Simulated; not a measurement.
## Which site? Al in place of B in glassy B2O3 (120 atoms)

At which site of glassy B2O3 (120 atoms) does Al in place of B cost least, and what about the site decides it?

Calculated with an electronic-structure code; Kohn-Sham DFT, revPBE, PAW (set soft_2), plane waves.

### Step 1. The structure

The cell holds 120 atoms: 48 B and 72 O. Cell: a = 11.551 Å, b = 11.551 Å, c = 11.551 Å, α = 90.0°, β = 90.0°, γ = 90.0°. 120 atoms (48 B, 72 O) placed at random at 1.8 g/cm³, melted at 3000 K for 20 ps at fixed volume with the Buckingham and Coulomb pair potential of Guillot and Sator (Geochim. Cosmochim. Acta 71, 1249 (2007)) with the boron terms of Wang et al. (J. Non-Cryst. Solids 498, 294 (2018)). Quenched from 3000 K to 300 K at 20 K/ps and fixed volume, held 5 ps. The starting density is a measured one.

What the set-up can't give: The quench rate of 20 K/ps far exceeds what a furnace or splat quench reaches, so expect more defects and frozen-in strain than in a real sample. The network of bonds at the start is that of the classical potential that made the cell, and needn't be the one that DFT or experiment would give. The Brillouin zone is sampled at Γ only, in a cell whose shortest periodic width is 12 Å.

### Step 2. Single point at the start

The forces at the start show how far the geometry lies from a minimum of this functional.

Input file input.yaml:

```yaml
crystal:
  lattice:
    - [11.5514, 0.0, 0.0]
    - [0.0, 11.5514, 0.0]
    - [0.0, 0.0, 11.5514]
  atoms:
    - { symbol: B, position: [0.51917, 0.84195, 0.99604] }
    - { symbol: B, position: [0.98366, 0.39424, 0.4626] }
    - { symbol: B, position: [0.964, 0.51337, 0.65742] }
    - { symbol: B, position: [0.02673, 0.61564, 0.9472] }
    - { symbol: B, position: [0.07504, 0.9276, 0.71772] }
    - { symbol: B, position: [0.84547, 0.85786, 0.6888] }
    - { symbol: B, position: [0.18421, 0.01397, 0.5282] }
    - { symbol: B, position: [0.66417, 0.01478, 0.69326] }
    - { symbol: B, position: [0.65958, 0.65836, 0.93235] }
    - { symbol: B, position: [0.58478, 0.26982, 0.014] }
    - { symbol: B, position: [0.73276, 0.8587, 0.23607] }
    - { symbol: B, position: [0.12346, 0.44224, 0.8227] }
    - { symbol: B, position: [0.03538, 0.85432, 0.92708] }
    - { symbol: B, position: [0.89157, 0.17413, 0.62457] }
    - { symbol: B, position: [0.14404, 0.9048, 0.32002] }
    - { symbol: B, position: [0.60168, 0.36816, 0.61852] }
    - { symbol: B, position: [0.39808, 0.87614, 0.42061] }
    - { symbol: B, position: [0.55756, 0.40374, 0.83837] }
    - { symbol: B, position: [0.37218, 0.53106, 0.90916] }
    - { symbol: B, position: [0.34666, 0.35284, 0.29531] }
    - { symbol: B, position: [0.8467, 0.3361, 0.27435] }
    - { symbol: B, position: [0.95311, 0.15601, 0.16159] }
    - { symbol: B, position: [0.52808, 0.57493, 0.29487] }
    - { symbol: B, position: [0.11512, 0.21856, 0.01055] }
    - { symbol: B, position: [0.42175, 0.13611, 0.24875] }
    - { symbol: B, position: [0.82618, 0.65645, 0.28534] }
    - { symbol: B, position: [0.6167, 0.37052, 0.21986] }
    - { symbol: B, position: [0.32346, 0.75291, 0.82566] }
    - { symbol: B, position: [0.13936, 0.6161, 0.55719] }
    - { symbol: B, position: [0.62858, 0.05354, 0.32434] }
    - { symbol: B, position: [0.47002, 0.03317, 0.56485] }
    - { symbol: B, position: [0.3183, 0.35514, 0.71859] }
    - { symbol: B, position: [0.09541, 0.2172, 0.5088] }
    - { symbol: B, position: [0.02242, 0.72645, 0.38799] }
    - { symbol: B, position: [0.68069, 0.18357, 0.5096] }
    - { symbol: B, position: [0.39788, 0.72963, 0.60504] }
    - { symbol: B, position: [0.82914, 0.582, 0.07693] }
    - { symbol: B, position: [0.5702, 0.05663, 0.90546] }
    - { symbol: B, position: [0.31182, 0.45599, 0.5044] }
    - { symbol: B, position: [0.2465, 0.01787, 0.1338] }
    - { symbol: B, position: [0.79391, 0.63041, 0.74654] }
    - { symbol: B, position: [0.43582, 0.77437, 0.21152] }
    - { symbol: B, position: [0.55592, 0.58192, 0.52492] }
    - { symbol: B, position: [0.2779, 0.38129, 0.06763] }
    - { symbol: B, position: [0.87636, 0.94834, 0.07994] }
    - { symbol: B, position: [0.99727, 0.25046, 0.80938] }
    - { symbol: B, position: [0.35797, 0.13, 0.74461] }
    - { symbol: B, position: [0.27708, 0.96903, 0.90794] }
    - { symbol: O, position: [0.96548, 0.88954, 0.68396] }
    - { symbol: O, position: [0.3504, 0.64889, 0.88892] }
    - { symbol: O, position: [0.58066, 0.75071, 0.93939] }
    - { symbol: O, position: [0.43466, 0.9861, 0.46132] }
    - { symbol: O, position: [0.05885, 0.81914, 0.32232] }
    - { symbol: O, position: [0.72588, 0.35424, 0.27325] }
    - { symbol: O, position: [0.08889, 0.91398, 0.83954] }
    - { symbol: O, position: [0.60313, 0.36447, 0.94077] }
    - { symbol: O, position: [0.89516, 0.24734, 0.21152] }
    - { symbol: O, position: [0.0603, 0.17477, 0.11116] }
    - { symbol: O, position: [0.75784, 0.9429, 0.68106] }
    - { symbol: O, position: [0.40188, 0.8408, 0.30681] }
    - { symbol: O, position: [0.3355, 0.39482, 0.60442] }
    - { symbol: O, position: [0.53034, 0.08251, 0.26253] }
    - { symbol: O, position: [0.90068, 0.04971, 0.13922] }
    - { symbol: O, position: [0.59877, 0.35768, 0.73752] }
    - { symbol: O, position: [0.08845, 0.69462, 0.48454] }
    - { symbol: O, position: [0.23833, 0.41778, 0.78393] }
    - { symbol: O, position: [0.36983, 0.79854, 0.50902] }
    - { symbol: O, position: [0.55409, 0.46994, 0.24579] }
    - { symbol: O, position: [0.67829, 0.9418, 0.30328] }
    - { symbol: O, position: [0.78606, 0.87787, 0.12997] }
    - { symbol: O, position: [0.58072, 0.2948, 0.13344] }
    - { symbol: O, position: [0.60755, 0.27398, 0.54306] }
    - { symbol: O, position: [0.08512, 0.33459, 0.47622] }
    - { symbol: O, position: [0.8285, 0.57449, 0.19497] }
    - { symbol: O, position: [0.10011, 0.53074, 0.89937] }
    - { symbol: O, position: [0.24339, 0.55989, 0.52357] }
    - { symbol: O, position: [0.93506, 0.44407, 0.56092] }
    - { symbol: O, position: [0.39531, 0.0769, 0.6465] }
    [... 36 atom lines left out ...]
    - { symbol: O, position: [0.48171, 0.64693, 0.59255] }
    - { symbol: O, position: [0.03759, 0.36496, 0.78242] }
    - { symbol: O, position: [0.05429, 0.2067, 0.90543] }
    - { symbol: O, position: [0.92136, 0.66758, 0.35985] }
    - { symbol: O, position: [0.39872, 0.2425, 0.29916] }
    - { symbol: O, position: [0.60053, 0.47933, 0.57052] }
kpoints:
  mp_grid: { grid: [1, 1, 1] }
hamiltonian:
  xc: revpbe
scf:
  occupations: { method: fixed }
output:
  forces: true
```

The run is started by

```console
$ dft run input.yaml --threads 4 --pin off --max-ram 8192MiB --backend cpu --events-out ev --progress --plain --runs-dir out
```

Numbers of over 12 decimals in the logs are rounded to 6 here.

Output:

```text
[...]
Pseudopotentials: kind: paw
Pseudopotential: B, paw, valence charge 3, recommended cutoff 420 eV (normal), B.paw
Pseudopotential: O, paw, valence charge 6, recommended cutoff 420 eV (normal), O.paw
[...]
Crystal: 120 atoms, lattice volume = 1541.359 Å³
Basis set: ecut = 420 eV, 30095 PW (Γ), exchange–correlation on 160×160×160 points (8 copies of the dense FFT grid, shifted against one another)
Bands: 408, of which v1, the nominal top of the filled ones, is band 288 counted from 1 (287 counted from 0)
Symmetry: 1 space group operations
Space group: P1 (ITA 1), of the structure as read, at distance tolerance 1.2e-4 Å
k-points: 1
[...]
Initial density: superposition of atomic densities (neutral atoms: chi_scale 0, normalization atom), corrected by the library's trained network
Initial wavefunctions: pseudopotential atomic-orbital guess
[...]
SCF iter   1: F=—  HF=-48558.654869 eV  |F-HF|=—  |Δ(HF+E_count)|=         —  Δρ=3.70e-3  dr2=1.30e-1  ethr=1.77e-3  ⟨swp⟩=6.0  Hψ=1317  notcnv=0  defer=116
preconditioner: auto → Resta (q_TF=auto, 2.315 Å⁻¹)  ε∞=2.8  [insulator: Δε(μ)=4.753 eV  Ē_g=16.787 eV  n_scr=340 (ndim 8)  ℏωp=22.7 eV  f_vac=0.240  ε∞_Penn≈2.8]
SCF iter   2: F=—  HF=-48558.700089 eV  |F-HF|=—  |Δ(HF+E_count)|=   4.52e-2  Δρ=1.94e-3  dr2=3.04e-2  ethr=2.26e-5  ⟨swp⟩=3.0  Hψ=647  notcnv=0  defer=116
SCF iter   3: F=—  HF=-48558.724992 eV  |F-HF|=—  |Δ(HF+E_count)|=   2.49e-2  Δρ=7.50e-4  dr2=7.71e-3  ethr=5.28e-6  ⟨swp⟩=3.0  Hψ=587  notcnv=0  defer=86
automatic band count: iteration 3 solves 376 bands in place of 408: the levels show a gap, and the empty bands left out lie too high to hold charge; the band table lists the bands solved (type scf.n_extra_bands for more)
SCF iter   4: F=—  HF=-48558.725641 eV  |F-HF|=—  |Δ(HF+E_count)|=   6.50e-4  Δρ=1.61e-4  dr2=4.46e-4  ethr=1.34e-6  ⟨swp⟩=2.0  Hψ=550  notcnv=0  defer=86
SCF iter   5: F=—  HF=-48558.725906 eV  |F-HF|=—  |Δ(HF+E_count)|=   2.65e-4  Δρ=8.03e-5  dr2=8.10e-5  ethr=7.74e-8  ⟨swp⟩=2.0  Hψ=513  notcnv=0  defer=86
SCF iter   6: F=—  HF=-48558.725859 eV  |F-HF|=—  |Δ(HF+E_count)|=   4.68e-5  Δρ=3.04e-5  dr2=1.16e-5  ethr=1.41e-8  ⟨swp⟩=2.0  Hψ=649  notcnv=0  defer=84
SCF iter   7: F=—  HF=-48558.725862 eV  |F-HF|=—  |Δ(HF+E_count)|=   2.51e-6  Δρ=6.40e-6  dr2=6.79e-7  ethr=2.02e-9  ⟨swp⟩=2.0  Hψ=536  notcnv=0  defer=84
SCF iter   8: F=—  HF=-48558.725862 eV  |F-HF|=—  |Δ(HF+E_count)|=   4.56e-7  Δρ=4.57e-6  dr2=2.53e-7  ethr=1.74e-11  ⟨swp⟩=5.0  Hψ=1250  notcnv=0
SCF iter   9: F=-48558.725862 eV  HF=-48558.725862 eV  |F-HF|=9.23e-9  |Δ(HF+E_count)|=   4.78e-8  Δρ=1.07e-6  dr2=1.65e-8  ethr=1.74e-11  ⟨swp⟩=4.0  Hψ=1149  notcnv=0
SCF 1 converged in 9 iterations: F = -48558.725862 eV  dr2 = 1.65e-8
[...]
SCF converged after 9 iterations
Free energy (F): -48558.725862 eV
Harris-Foulkes:  -48558.725862 eV  (|F-HF|=9.23e-9)
Internal energy: -48558.725862 eV  (E = F + TS)
E sigma→0 (E₀):  -48558.725862 eV
Fermi energy:    0.844055 eV
--- Per-component energies (eV) ---
[...]
Σ components = -48558.725862   (vs F -48558.725862, Δ=0.00e0)
--- Forces (eV/Å), atoms counted from 1 ---
  atom   1  B      1.53450400    -0.65945484     0.89772342
  atom   2  B     -2.19873427    -0.55664356     0.14689359
  atom   3  B      0.66990091     0.54260271    -2.36114010
  atom   4  B     -0.84065459    -0.40569319    -0.10063416
[...]
atom 120  O      0.28831704     0.19015859    -0.01959967
  max |Σ_I F_I| component: 7.28e-5 eV/Å
```

Run time: 11 s. Hardware: 4 threads of AMD EPYC 9R45, shared host; peak memory 1.9 GiB.

In the SCF lines HF is the Harris–Foulkes energy and dr2 the Hartree energy of the density residual, in eV; the loop may stop once dr2 is under the threshold and the program's other checks hold. Hψ counts applications of the Hamiltonian.

The r.m.s. force at the start is 0.85 eV/Å.

### Step 3. Relaxation

The atoms are relaxed in the fixed cell, aiming at the force tolerance of the input.

Input file input.yaml:

```yaml
crystal:
  lattice:
    - [11.5514, 0.0, 0.0]
    - [0.0, 11.5514, 0.0]
    - [0.0, 0.0, 11.5514]
  atoms:
    [... the 120 atom lines of step 2 ...]
kpoints:
  mp_grid: { grid: [1, 1, 1] }
hamiltonian:
  xc: revpbe
scf:
  occupations: { method: fixed }
output:
  forces: true
relax:
  f_tol: 0.05
  max_steps: 120
```

Output:

```text
[...]
Crystal: 120 atoms, lattice volume = 1541.359 Å³
Basis set: ecut = 420 eV, 30095 PW (Γ), exchange–correlation on 160×160×160 points (8 copies of the dense FFT grid, shifted against one another)
Bands: 408, of which v1, the nominal top of the filled ones, is band 288 counted from 1 (287 counted from 0)
Symmetry: 1 space group operations
[...]
k-points: 1
[...]
SCF iter   1: F=—  HF=-48558.654868 eV  |F-HF|=—  |Δ(HF+E_count)|=         —  Δρ=3.70e-3  dr2=1.30e-1  ethr=1.77e-3  ⟨swp⟩=6.0  Hψ=1317  notcnv=0  defer=116
[...]
SCF iter   6: F=-48558.725856 eV  HF=-48558.725860 eV  |F-HF|=4.09e-6  |Δ(HF+E_count)|=   3.97e-6  Δρ=3.15e-5  dr2=1.25e-5  ethr=1.09e-8  ⟨swp⟩=4.0  Hψ=1052  notcnv=0
SCF 1 converged in 6 iterations: F = -48558.725856 eV  dr2 = 1.25e-5
[...]
relax step   1: F+E_penalty+E_count = -48558.72585576 eV  Δ(F+E_penalty+E_count) = +0.000e0 eV  max|allowed force component| = 2.697e0 eV/Å  Δτ_max = 0.0000 Å  (6 SCF iters, dr2 threshold 6.25e-5 eV, accepted)
[... from here on, the SCF cycles and remarks between the steps are left out ...]
relax step   2: F+E_penalty+E_count = -48564.65482547 eV  Δ(F+E_penalty+E_count) = -5.929e0 eV  max|allowed force component| = 1.893e0 eV/Å  Δτ_max = 0.1994 Å  (7 SCF iters, dr2 threshold 1.00e-4 eV, accepted)
relax step   3: F+E_penalty+E_count = -48567.23268945 eV  Δ(F+E_penalty+E_count) = -2.578e0 eV  max|allowed force component| = 1.176e0 eV/Å  Δτ_max = 0.2000 Å  (7 SCF iters, dr2 threshold 1.00e-4 eV, accepted)
relax step   4: F+E_penalty+E_count = -48568.87460992 eV  Δ(F+E_penalty+E_count) = -1.642e0 eV  max|allowed force component| = 4.453e-1 eV/Å  Δτ_max = 0.1958 Å  (7 SCF iters, dr2 threshold 1.00e-4 eV, accepted)
relax step   5: F+E_penalty+E_count = -48569.88412390 eV  Δ(F+E_penalty+E_count) = -1.010e0 eV  max|allowed force component| = 4.712e-1 eV/Å  Δτ_max = 0.2000 Å  (7 SCF iters, dr2 threshold 2.84e-5 eV, accepted)
relax step   6: F+E_penalty+E_count = -48570.67224605 eV  Δ(F+E_penalty+E_count) = -7.881e-1 eV  max|allowed force component| = 3.914e-1 eV/Å  Δτ_max = 0.2000 Å  (7 SCF iters, dr2 threshold 3.18e-5 eV, accepted)
relax step   7: F+E_penalty+E_count = -48571.21198972 eV  Δ(F+E_penalty+E_count) = -5.397e-1 eV  max|allowed force component| = 2.114e-1 eV/Å  Δτ_max = 0.2000 Å  (7 SCF iters, dr2 threshold 1.00e-4 eV, accepted)
relax step   8: F+E_penalty+E_count = -48571.47513283 eV  Δ(F+E_penalty+E_count) = -2.631e-1 eV  max|allowed force component| = 1.722e-1 eV/Å  Δτ_max = 0.2000 Å  (7 SCF iters, dr2 threshold 1.30e-5 eV, accepted)
relax step   9: F+E_penalty+E_count = -48571.63486299 eV  Δ(F+E_penalty+E_count) = -1.597e-1 eV  max|allowed force component| = 1.601e-1 eV/Å  Δτ_max = 0.2000 Å  (7 SCF iters, dr2 threshold 8.65e-6 eV, accepted)
relax step  10: F+E_penalty+E_count = -48571.69197372 eV  Δ(F+E_penalty+E_count) = -5.711e-2 eV  max|allowed force component| = 4.788e-1 eV/Å  Δτ_max = 0.1950 Å  (7 SCF iters, dr2 threshold 1.70e-5 eV, accepted)
relax step  11: F+E_penalty+E_count = -48571.59222158 eV  Δ(F+E_penalty+E_count) = +9.975e-2 eV  max|allowed force component| = 8.195e-1 eV/Å  Δτ_max = 0.1952 Å  (7 SCF iters, dr2 threshold 1.00e-4 eV, rejected (line search))
relax step  12: F+E_penalty+E_count = -48571.80501900 eV  Δ(F+E_penalty+E_count) = -1.130e-1 eV  max|allowed force component| = 2.200e-1 eV/Å  Δτ_max = 0.0976 Å  (10 SCF iters, accepted)
relax step  13: F+E_penalty+E_count = -48571.89406827 eV  Δ(F+E_penalty+E_count) = -8.905e-2 eV  max|allowed force component| = 1.493e-1 eV/Å  Δτ_max = 0.0975 Å  (6 SCF iters, dr2 threshold 1.02e-5 eV, accepted)
relax step  14: F+E_penalty+E_count = -48571.99579441 eV  Δ(F+E_penalty+E_count) = -1.017e-1 eV  max|allowed force component| = 1.680e-1 eV/Å  Δτ_max = 0.1500 Å  (7 SCF iters, dr2 threshold 4.71e-6 eV, accepted)
relax step  15: F+E_penalty+E_count = -48572.04938326 eV  Δ(F+E_penalty+E_count) = -5.359e-2 eV  max|allowed force component| = 3.762e-1 eV/Å  Δτ_max = 0.1880 Å  (7 SCF iters, dr2 threshold 1.30e-5 eV, accepted)
relax step  16: F+E_penalty+E_count = -48572.15798077 eV  Δ(F+E_penalty+E_count) = -1.086e-1 eV  max|allowed force component| = 1.571e-1 eV/Å  Δτ_max = 0.2000 Å  (7 SCF iters, dr2 threshold 1.00e-4 eV, accepted)
relax step  17: F+E_penalty+E_count = -48572.21841696 eV  Δ(F+E_penalty+E_count) = -6.044e-2 eV  max|allowed force component| = 1.579e-1 eV/Å  Δτ_max = 0.2000 Å  (8 SCF iters, dr2 threshold 4.30e-6 eV, accepted)
relax step  18: F+E_penalty+E_count = -48572.24887195 eV  Δ(F+E_penalty+E_count) = -3.045e-2 eV  max|allowed force component| = 1.200e-1 eV/Å  Δτ_max = 0.1351 Å  (7 SCF iters, dr2 threshold 4.35e-6 eV, accepted)
relax step  19: F+E_penalty+E_count = -48572.18882699 eV  Δ(F+E_penalty+E_count) = +6.004e-2 eV  max|allowed force component| = 5.422e-1 eV/Å  Δτ_max = 0.1749 Å  (7 SCF iters, dr2 threshold 8.33e-6 eV, rejected (line search))
relax step  20: F+E_penalty+E_count = -48572.26459593 eV  Δ(F+E_penalty+E_count) = -1.572e-2 eV  max|allowed force component| = 3.981e-2 eV/Å  Δτ_max = 0.0874 Å  (9 SCF iters, accepted)
relax step  21: F+E_penalty+E_count = -48572.26916979 eV  Δ(F+E_penalty+E_count) = -4.574e-3 eV  max|allowed force component| = 9.042e-2 eV/Å  Δτ_max = 0.0897 Å  (9 SCF iters, accepted)
relax step  22: F+E_penalty+E_count = -48572.25503282 eV  Δ(F+E_penalty+E_count) = +1.414e-2 eV  max|allowed force component| = 3.007e-1 eV/Å  Δτ_max = 0.1463 Å  (9 SCF iters, rejected (line search))
relax step  23: F+E_penalty+E_count = -48572.27752773 eV  Δ(F+E_penalty+E_count) = -8.358e-3 eV  max|allowed force component| = 2.899e-2 eV/Å  Δτ_max = 0.0732 Å  (8 SCF iters, accepted)
relax step  24: F+E_penalty+E_count = -48572.28138800 eV  Δ(F+E_penalty+E_count) = -3.860e-3 eV  max|allowed force component| = 3.744e-2 eV/Å  Δτ_max = 0.0731 Å  (8 SCF iters, accepted)
relax step  25: F+E_penalty+E_count = -48572.28478454 eV  Δ(F+E_penalty+E_count) = -3.397e-3 eV  max|allowed force component| = 1.556e-1 eV/Å  Δτ_max = 0.1097 Å  (8 SCF iters, accepted)
relax step  26: F+E_penalty+E_count = -48572.28624987 eV  Δ(F+E_penalty+E_count) = -1.465e-3 eV  max|allowed force component| = 2.580e-1 eV/Å  Δτ_max = 0.0676 Å  (5 SCF iters, dr2 threshold 2.42e-5 eV, accepted)
relax step  27: F+E_penalty+E_count = -48572.28941918 eV  Δ(F+E_penalty+E_count) = -3.169e-3 eV  max|allowed force component| = 1.861e-1 eV/Å  Δτ_max = 0.0079 Å  (3 SCF iters, dr2 threshold 6.66e-5 eV, accepted)
relax step  28: F+E_penalty+E_count = -48572.30866508 eV  Δ(F+E_penalty+E_count) = -1.925e-2 eV  max|allowed force component| = 6.627e-2 eV/Å  Δτ_max = 0.1960 Å  (7 SCF iters, dr2 threshold 1.80e-5 eV, accepted)
relax step  29: F+E_penalty+E_count = -48572.31254764 eV  Δ(F+E_penalty+E_count) = -3.883e-3 eV  max|allowed force component| = 4.831e-1 eV/Å  Δτ_max = 0.1954 Å  (9 SCF iters, accepted)
relax step  30: F+E_penalty+E_count = -48572.32317478 eV  Δ(F+E_penalty+E_count) = -1.063e-2 eV  max|allowed force component| = 2.892e-1 eV/Å  Δτ_max = 0.0221 Å  (5 SCF iters, dr2 threshold 2.96e-5 eV, accepted)
relax step  31: F+E_penalty+E_count = -48572.33530220 eV  Δ(F+E_penalty+E_count) = -1.213e-2 eV  max|allowed force component| = 1.175e-1 eV/Å  Δτ_max = 0.2000 Å  (7 SCF iters, dr2 threshold 3.00e-5 eV, accepted)
relax step  32: F+E_penalty+E_count = -48572.36095158 eV  Δ(F+E_penalty+E_count) = -2.565e-2 eV  max|allowed force component| = 6.736e-2 eV/Å  Δτ_max = 0.1506 Å  (9 SCF iters, accepted)
relax step  33: F+E_penalty+E_count = -48572.36663921 eV  Δ(F+E_penalty+E_count) = -5.688e-3 eV  max|allowed force component| = 3.369e-1 eV/Å  Δτ_max = 0.1741 Å  (10 SCF iters, accepted)
relax step  34: F+E_penalty+E_count = -48572.37349826 eV  Δ(F+E_penalty+E_count) = -6.859e-3 eV  max|allowed force component| = 1.370e-1 eV/Å  Δτ_max = 0.0219 Å  (5 SCF iters, dr2 threshold 3.73e-5 eV, accepted)
relax step  35: F+E_penalty+E_count = -48572.39125667 eV  Δ(F+E_penalty+E_count) = -1.776e-2 eV  max|allowed force component| = 3.481e-2 eV/Å  Δτ_max = 0.1050 Å  (7 SCF iters, dr2 threshold 3.10e-6 eV, accepted)
relax step  36: F+E_penalty+E_count = -48572.39125680 eV  Δ(F+E_penalty+E_count) = -1.300e-7 eV  max|allowed force component| = 3.479e-2 eV/Å  Δτ_max = 0.0000 Å  (3 SCF iters, accepted)
SCF converged after 3 iterations
Free energy (F): -48572.391257 eV
[...]
Internal energy: -48572.391257 eV  (E = F + TS)
E sigma→0 (E₀):  -48572.391257 eV
Fermi energy:    0.377102 eV
[...]
Σ components = -48572.391257   (vs F -48572.391257, Δ=0.00e0)
--- Forces (eV/Å), atoms counted from 1 ---
  atom   1  B      0.00097599    -0.00673255     0.00335340
  atom   2  B      0.00131729     0.02386644     0.00478979
  atom   3  B     -0.00438445     0.00147686     0.01422712
  atom   4  B      0.00371872     0.00450552    -0.01172540
[...]
atom 120  O      0.00000444    -0.01439128    -0.00758800
  max |Σ_I F_I| component: 6.91e-5 eV/Å
--- Relaxed structure (36 steps of the walk, 33 accepted, 0 SCFs on fresh bases) ---
  F+E_penalty+E_count = -48572.39125680 eV   max|allowed force component| = 3.479e-2 eV/Å
  atoms:
    - { symbol: B, position: [0.591236, 0.824876, 1.036857] }
    - { symbol: B, position: [0.898418, 0.374898, 0.438706] }
    - { symbol: B, position: [0.880710, 0.546148, 0.568211] }
    - { symbol: B, position: [0.055016, 0.650412, 0.889086] }
[...]
- { symbol: O, position: [0.563064, 0.419721, 0.551481] }
```

Wall time 2.5 min (4 threads); peak memory 1.9 GiB; 9.2 min of CPU time.

The relaxation converged after 36 steps, 13.7 eV below its start, with a largest force component of 0.035 eV/Å.

(Part 1 of 2 ends here.)

[Logs are printed without paths, hosts, clocks, repeated set-up lines and the standing remarks that a program may print on its own settings, such as how far it seeks lower states.]

[Hosts, paths, dates, database ids (printed as entryN), source tags and the programs' standing remarks are cut or masked in the printed files.]
